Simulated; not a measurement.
# Calculated records

```cif
data_bazn5
_symmetry_space_group_name_H-M 'Cmcm'
_symmetry_Int_Tables_number 63
_cell_length_a 10.7723
_cell_length_b 8.2841
_cell_length_c 5.2824
_cell_angle_alpha 90.000
_cell_angle_beta 90.000
_cell_angle_gamma 90.000
_cell_volume 471.40
loop_
_atom_site_label
_atom_site_type_symbol
_atom_site_symmetry_multiplicity
_atom_site_Wyckoff_symbol
_atom_site_fract_x
_atom_site_fract_y
_atom_site_fract_z
_atom_site_occupancy
Ba1 Ba 4 c 0.50000 0.16475 0.25000 1
Zn1 Zn 8 e 0.20238 0.00000 0.50000 1
Zn2 Zn 4 c 0.50000 0.41985 0.75000 1
Zn3 Zn 8 g 0.69412 0.22805 0.75000 1
_calc_subject 'BaZn5 (Cmcm): relaxation for a chemical potential'
_calc_method 'plane-wave PAW DFT, r2SCAN; relaxation of a reference phase for chemical potentials; PAW set soft_1'
_calc_program 'unnamed code'
_calc_settings 'cutoff 500 eV, 6×6×7 k-mesh, smearing width 0.05 eV, PAW set soft 1'
_calc_cost '1 run, 79 s in all on 4 threads of Intel Xeon Platinum 8488C (Sapphire Rapids), shared host (the runs of this entry)'
_calc_formation_energy_from_ba_bcc_and_zn_hcp '-0.262 eV/atom'
_calc_volume_per_atom_start_and_end '19.79 and 19.64 Å³'
_calc_cell_vectors_at_the_end_lengths '6.795, 6.795, 5.282 Å'
```

[Logs are printed without paths, hosts, clocks, repeated set-up lines and the standing remarks that a program may print on its own settings, such as how far it seeks lower states.]

[Hosts, paths, dates, database ids (printed as entryN), source tags and the programs' standing remarks are cut or masked in the printed files.]
